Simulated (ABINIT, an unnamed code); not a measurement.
**A GW chain in ABINIT: SnS2 (Berndtite-2T)**

How does a plane-wave GW calculation on SnS2 (Berndtite-2T) run from the first input to the gap?

Program: ABINIT 10.8.3. Level of theory: PBE and many-body steps on it, plane waves. Results are calculated unless marked as measured.

Report form: the programs' logs are mostly left out.

The database entry behind the starting cell differs from later determinations by our own check (c about 0.5 % short), so it need not match the best structure at ambient conditions.

**1. The structure**

Symmetry: P-3m1, No. 164, trigonal system. Conventional cell: a = 3.639 Å, b = 3.639 Å, c = 5.868 Å, α = 90.00°, β = 90.00°, γ = 120.00°. Sn has 6 S at 2.56 Å nearest. Nearest to S lie 3 Sn at 2.56 Å. Farther neighbours and most contacts between anions are not listed.

The cell and positions come from the Crystallography Open Database and are kept as given unless a step says otherwise.

**2. Ground state**

This step: ABINIT 10.8.3; DFT, PBE, plane waves, norm-conserving pseudopotentials.

The ground-state density comes first.

Input file run.abi:

```
acell 3*1.0 Angstrom
rprim 
  3.639000000016 -0.000000000004 0.000000000000
  -1.819500000005 3.151466444388 0.000000000000
  0.000000000000 0.000000000000 5.868000000000
ntypat 2
znucl 50 16
natom 3
typat 1 2 2
xred 
  0.000000000000 0.000000000000 0.000000000000
  0.333333333333 0.666666666667 0.250000000000
  0.666666666667 0.333333333333 0.750000000000
pp_dirpath "pseudos"
pseudos "Sn.upf, S.upf"
ecut 38
ngkpt 6 6 4
nshiftk 1
shiftk 0 0 0
kptopt 1
chksymbreak 0
nband 22
occopt 1
tolvrs 1e-10
nstep 60
prtwf 0
optforces 0
optstress 0
indata_prefix "in"
outdata_prefix "out"
tmpdata_prefix "tmp"
```

Started as:

```sh
$ OMP_NUM_THREADS=1 mpirun -n 8 abinit run.abi > log
```

The job ended after 16 s (8 MPI ranks of Arm Neoverse V1, shared host; peak memory 0.65 GiB).

Numbers from this step:

```
total energy               : -6628.9266 eV
gap                        : 1.461 eV
k of the valence top       : 0, 0, 0
k of the conduction bottom : 0.5, 0, 0.25
least direct gap           : 1.946 eV
```

The gap is indirect, with the least direct gap 0.49 eV higher.

**3. Bands along the symmetry lines**

Levels along a band path, at the cheap level, show where the edges lie and whether the meshes to come will hold them.

Input file run.abi:

```
acell 3*1.0 Angstrom
rprim 
  3.639000000016 -0.000000000004 0.000000000000
  -1.819500000005 3.151466444388 0.000000000000
  0.000000000000 0.000000000000 5.868000000000
ntypat 2
znucl 50 16
natom 3
typat 1 2 2
xred 
  0.000000000000 0.000000000000 0.000000000000
  0.333333333333 0.666666666667 0.250000000000
  0.666666666667 0.333333333333 0.750000000000
pp_dirpath "pseudos"
pseudos "Sn.upf, S.upf"
ecut 38
iscf -2
irdden 1
kptopt 0
nkpt 75
kpt 
  0.00000000 0.00000000 0.00000000
  0.06250000 0.00000000 0.00000000
  0.12500000 0.00000000 0.00000000
  0.18750000 0.00000000 0.00000000
  0.25000000 0.00000000 0.00000000
  0.31250000 0.00000000 0.00000000
  0.37500000 0.00000000 0.00000000
  0.43750000 0.00000000 0.00000000
  0.50000000 0.00000000 0.00000000
  0.47916667 0.04166667 0.00000000
  0.45833333 0.08333333 0.00000000
  0.43750000 0.12500000 0.00000000
  0.41666666 0.16666666 0.00000000
  0.39583333 0.20833333 0.00000000
  0.37500000 0.25000000 0.00000000
  0.35416666 0.29166666 0.00000000
  0.33333333 0.33333333 0.00000000
  0.29166666 0.29166666 0.00000000
  0.25000000 0.25000000 0.00000000
  0.20833333 0.20833333 0.00000000
  0.16666666 0.16666666 0.00000000
  0.12500000 0.12500000 0.00000000
  0.08333333 0.08333333 0.00000000
  0.04166667 0.04166667 0.00000000
  0.00000000 0.00000000 0.00000000
  0.00000000 0.00000000 0.06250000
  0.00000000 0.00000000 0.12500000
  0.00000000 0.00000000 0.18750000
  0.00000000 0.00000000 0.25000000
  0.00000000 0.00000000 0.31250000
  0.00000000 0.00000000 0.37500000
  0.00000000 0.00000000 0.43750000
  0.00000000 0.00000000 0.50000000
  0.06250000 0.00000000 0.50000000
  0.12500000 0.00000000 0.50000000
  0.18750000 0.00000000 0.50000000
  0.25000000 0.00000000 0.50000000
  0.31250000 0.00000000 0.50000000
  0.37500000 0.00000000 0.50000000
  0.43750000 0.00000000 0.50000000
  0.50000000 0.00000000 0.50000000
  0.47916667 0.04166667 0.50000000
  0.45833333 0.08333333 0.50000000
  0.43750000 0.12500000 0.50000000
  0.41666666 0.16666666 0.50000000
  0.39583333 0.20833333 0.50000000
  0.37500000 0.25000000 0.50000000
  0.35416666 0.29166666 0.50000000
  0.33333333 0.33333333 0.50000000
  0.29166666 0.29166666 0.50000000
  0.25000000 0.25000000 0.50000000
  0.20833333 0.20833333 0.50000000
  0.16666666 0.16666666 0.50000000
  0.12500000 0.12500000 0.50000000
  0.08333333 0.08333333 0.50000000
  0.04166667 0.04166667 0.50000000
  0.00000000 0.00000000 0.50000000
  0.50000000 0.00000000 0.50000000
  0.50000000 0.00000000 0.43750000
  0.50000000 0.00000000 0.37500000
  0.50000000 0.00000000 0.31250000
  0.50000000 0.00000000 0.25000000
  0.50000000 0.00000000 0.18750000
  0.50000000 0.00000000 0.12500000
  0.50000000 0.00000000 0.06250000
  0.50000000 0.00000000 0.00000000
  0.33333333 0.33333333 0.50000000
  0.33333333 0.33333333 0.43750000
  0.33333333 0.33333333 0.37500000
  0.33333333 0.33333333 0.31250000
  0.33333333 0.33333333 0.25000000
  0.33333333 0.33333333 0.18750000
  0.33333333 0.33333333 0.12500000
  0.33333333 0.33333333 0.06250000
  0.33333333 0.33333333 0.00000000
istwfk *1
nband 24
nbdbuf 2
tolwfr 1e-08
nstep 40
prtwf 0
prtvol 0
indata_prefix "in"
outdata_prefix "out"
tmpdata_prefix "tmp"
```

Elapsed: 24 s, on 8 MPI ranks; peak memory 0.64 GiB.

This step gave:

* gap: 1.418 eV
* k of the valence top: 0.0417, 0.0417, 0
* k of the conduction bottom: 0.5, 0, 0.3125
* least direct gap: 1.946 eV

The gap is 1.418 eV, −0.043 eV from the run before at this level.

The electronic bands at the labelled points (eV, zero at the top of the highest filled band):

```
    point  band 14  band 15  band 16  band 17  band 18  band 19  band 20  band 21
        Γ    -0.67    -0.39    -0.39    -0.01     1.96     3.65     5.43     5.43
  halfway    -2.21    -1.90    -0.20    -0.17     2.61     4.70     6.16     6.31
        M    -2.78    -2.59    -1.06    -0.32     1.71     4.47     5.91     6.11
  halfway    -3.22    -2.74    -1.21    -1.11     2.10     5.81     6.07     6.77
        K    -3.61    -3.26    -1.44    -1.44     2.03     6.98     6.98     7.74
  halfway    -3.33    -1.31    -1.19    -0.17     2.78     5.72     5.78     6.45
        Γ    -0.67    -0.39    -0.39    -0.01     1.96     3.65     5.43     5.43
  halfway    -0.72    -0.72    -0.32    -0.32     2.65     3.69     5.29     5.29
        A    -0.75    -0.75    -0.25    -0.25     3.12     3.73     5.16     5.16
  halfway    -1.75    -1.64    -1.34    -0.42     2.35     5.14     6.28     6.41
        L    -2.43    -1.84    -0.76    -0.67     1.49     4.69     5.53     6.35
  halfway    -3.48    -2.62    -0.59    -0.41     2.37     5.20     5.92     6.28
        H    -4.13    -3.64    -0.37    -0.37     3.07     5.36     5.36     7.09
  halfway    -2.65    -1.77    -0.88    -0.78     2.77     5.35     6.35     6.43
        A    -0.75    -0.75    -0.25    -0.25     3.12     3.73     5.16     5.16
jump to L    -2.43    -1.84    -0.76    -0.67     1.49     4.69     5.53     6.35
  halfway    -2.52    -2.39    -0.74    -0.49     1.45     4.56     6.23     6.50
        M    -2.78    -2.59    -1.06    -0.32     1.71     4.47     5.91     6.11
jump to H    -4.13    -3.64    -0.37    -0.37     3.07     5.36     5.36     7.09
  halfway    -3.90    -3.45    -0.89    -0.89     2.52     6.10     6.10     7.43
        K    -3.61    -3.26    -1.44    -1.44     2.03     6.98     6.98     7.74
```

**4. Empty states on the mesh, 3×3×4 mesh, 457 bands**

The sums over transitions need many empty states on a uniform mesh; this step solves for them.

Input file run.abi:

```
acell 3*1.0 Angstrom
rprim 
  3.639000000016 -0.000000000004 0.000000000000
  -1.819500000005 3.151466444388 0.000000000000
  0.000000000000 0.000000000000 5.868000000000
ntypat 2
znucl 50 16
natom 3
typat 1 2 2
xred 
  0.000000000000 0.000000000000 0.000000000000
  0.333333333333 0.666666666667 0.250000000000
  0.666666666667 0.333333333333 0.750000000000
pp_dirpath "pseudos"
pseudos "Sn.upf, S.upf"
ecut 38
ngkpt 3 3 4
nshiftk 1
shiftk 0 0 0
kptopt 1
chksymbreak 0
irdden 1
istwfk *1
nband 457
prtvol 0
optdriver 6
gwr_task "HDIAGO"
paral_kgb 0
occopt 1
indata_prefix "in"
outdata_prefix "out"
tmpdata_prefix "tmp"
```

Elapsed: 3.1 min, on 8 MPI ranks; peak memory 12 GiB.

This step gave:

- gap: 1.733 eV
- k of the valence top: 0, 0, 0
- k of the conduction bottom: -0.3333, 0, 0.25
- least direct gap: 1.967 eV
- k points computed: 10
- lowest point of the top converged band, above the valence top: 188.3102 eV

On this mesh the gap is 1.733 eV. The earlier step found 1.461 eV, so this mesh misses an edge.

**5. Screening, 3×3×4 mesh, 449 bands, screening to 272.1 eV**

The RPA dielectric matrix is built and inverted for each q.

This step: RPA screening on PBE, plane waves, norm-conserving pseudopotentials.

run.abi, as its differences from that of step 4:

```diff
@@ -21,10 +21,11 @@
 chksymbreak 0
-irdden 1
 istwfk *1
-nband 457
-prtvol 0
-optdriver 6
-gwr_task "HDIAGO"
-paral_kgb 0
 occopt 1
+irdwfk 1
+optdriver 3
+nband 449
+ecuteps 10
+inclvkb 2
+awtr 1
+symchi 1
 indata_prefix "in"
```

It took 7.2 min on 8 MPI ranks; peak memory 4 GiB; 58 min of CPU time.

This step gave:

| Quantity | Value |
| --- | --- |
| ε∞ with local fields, on this mesh, along the program's q direction | 10.85 |
| the same without local fields | 12.63 |
| plasma frequency | 26.39 eV |
| plane waves in the screening matrix | 687 |

Local fields lower ε∞ by 14 %. On a Γ-centred mesh this coarse the value itself is usually too large, while a short band sum pulls it down.

**6. Self-energy, 3×3×4 mesh, 449 bands, screening to 272.1 eV**

The self-energy is evaluated for the states that the input lists, and the levels follow from it, in one-shot runs by the linearised quasiparticle equation.

This step: G0W0 on PBE, plane waves, norm-conserving pseudopotentials.

run.abi, as its differences from that of step 5:

```diff
@@ -24,8 +24,17 @@
 irdwfk 1
-optdriver 3
+optdriver 4
 nband 449
+gwcalctyp 0
+ecutsigx 38
+symsigma 1
+nkptgw 2
+kptgw 
+  0.0000000000 0.0000000000 0.0000000000
+  -0.3333333333 0.0000000000 0.2500000000
+bdgw 
+  15 19
+  16 19
 ecuteps 10
-inclvkb 2
-awtr 1
-symchi 1
+irdscr 1
+ppmodel 1
 indata_prefix "in"
```

It took 3 min on 8 MPI ranks; peak memory 5.4 GiB; 24 min of CPU time.

This step gave:

- G0W0 gap on the points computed: 2.773 eV
- starting gap on the mesh: 1.733 eV
- k of the valence top: 0, 0, 0
- k of the conduction bottom: -0.3333, 0, 0.25
- Z at the valence top: 0.779
- Z at the conduction bottom: 0.802
- least direct G0W0 gap on the computed points: 2.996 eV

The gap on the mesh goes from 1.73 eV to 2.77 eV, a correction of +1.04 eV. The start differs from the 1.46 eV found before because the two sample other k points.

Limits: finite bands, cutoff and mesh; no spin-orbit coupling; coarse k mesh. v1 is the top filled band, c1 the lowest empty one. Levels before and after the correction, in eV, zero at the valence-band top of each column:

```
           conduction bottom  valence top
Kohn-Sham               1.73         0.00
     G0W0               2.77         0.00
```

```
                        level  energy (eV)
Kohn-Sham             Γ v3-v2       -0.386
Kohn-Sham                Γ v1        0.000
Kohn-Sham                Γ c1        1.967
Kohn-Sham                Γ c2        3.654
Kohn-Sham  (-0.333 0 0.25) v2       -0.834
Kohn-Sham  (-0.333 0 0.25) v1       -0.418
Kohn-Sham  (-0.333 0 0.25) c1        1.733
Kohn-Sham  (-0.333 0 0.25) c2        4.907
     G0W0             Γ v3-v2       -0.369
     G0W0                Γ v1        0.000
     G0W0                Γ c1        2.996
     G0W0                Γ c2        4.706
     G0W0  (-0.333 0 0.25) v2       -0.871
     G0W0  (-0.333 0 0.25) v1       -0.415
     G0W0  (-0.333 0 0.25) c1        2.773
     G0W0  (-0.333 0 0.25) c2        5.955
```

**7. Where the time went**

Times are wall times on 8 MPI ranks of Arm Neoverse V1, shared host, good to a factor of about two.

```
                          step     time  share  memory (GiB)
                  ground state     16 s    2 %          0.65
bands along the symmetry lines     24 s    3 %          0.64
      empty states on the mesh  3.1 min   22 %            12
                     screening  7.2 min   51 %           4.0
                   self-energy    3 min   22 %           5.4
```

**8. What came out**

```
PBE gap                              : 1.42 eV, indirect
G0W0 gap on the mesh                 : 2.77 eV
G0W0 gap over the zone (rigid shift) : 2.46 eV
GW settings                          : 3×3×4 mesh, 449 bands, screening to 272.1 eV, Godby-Needs plasmon pole
known limits                         : not at the basis limit; no spin-orbit coupling; coarse k mesh
```

G0W0 moves the gap on the mesh from 1.73 eV to 2.77 eV (+1.04 eV), with Z of 0.78 and 0.80 at the edges. The mesh misses the band edges by 0.31 eV in all; a rigid shift gives 2.46 eV for the zone. Local fields lower the RPA ε∞ on this mesh from 12.63 to 10.85; a Γ-centred mesh this coarse tends to raise both, most where the direct gap is narrow, while a short band sum lowers them. Only 2 of the mesh's irreducible points were corrected, so a valley elsewhere could overtake. The dearest step here is «screening». Bands and cutoff are finite, so the gap is not at the basis limit. The miss can reach some tenths of an eV and take either sign; the mesh is an error of its own. In the G0W0 run levels were corrected at 2 k points alone, so a gap called «on the mesh» is the least over those, and an edge elsewhere would be missed. A denser mesh or path gives a starting gap of 1.42 eV: the GW mesh misses a band edge, so its gaps are not the fundamental one. The 3×3×4 mesh is coarse for this cell, which bears on the long-range parts of exchange and screening. The many-body steps are scalar-relativistic: spin-orbit coupling is not in them.

[Paths, hosts, dates, memory and timing lines, banners, echoed tables and standing remarks are left out of the program output.]

[Logs are printed without paths, hosts, clocks, repeated set-up lines and the standing remarks that a program may print on its own settings, such as how far it seeks lower states.]

[Runs of the session that timed out or met a known fault of the program may be left out.]

[Hosts, paths, dates, database ids (printed as entryN), source tags and the programs' standing remarks are cut or masked in the printed files.]

[G0W0 gaps are taken among the corrected bands and points alone; a level outside them can change the order at an edge.]

[Where the unnamed code stands beside ABINIT at settings called matched, ABINIT's density can come from a denser mesh and the files from another edition; pairs whose starting gaps differed by over 0.03 eV were left out, so agreement reads better than it is.]
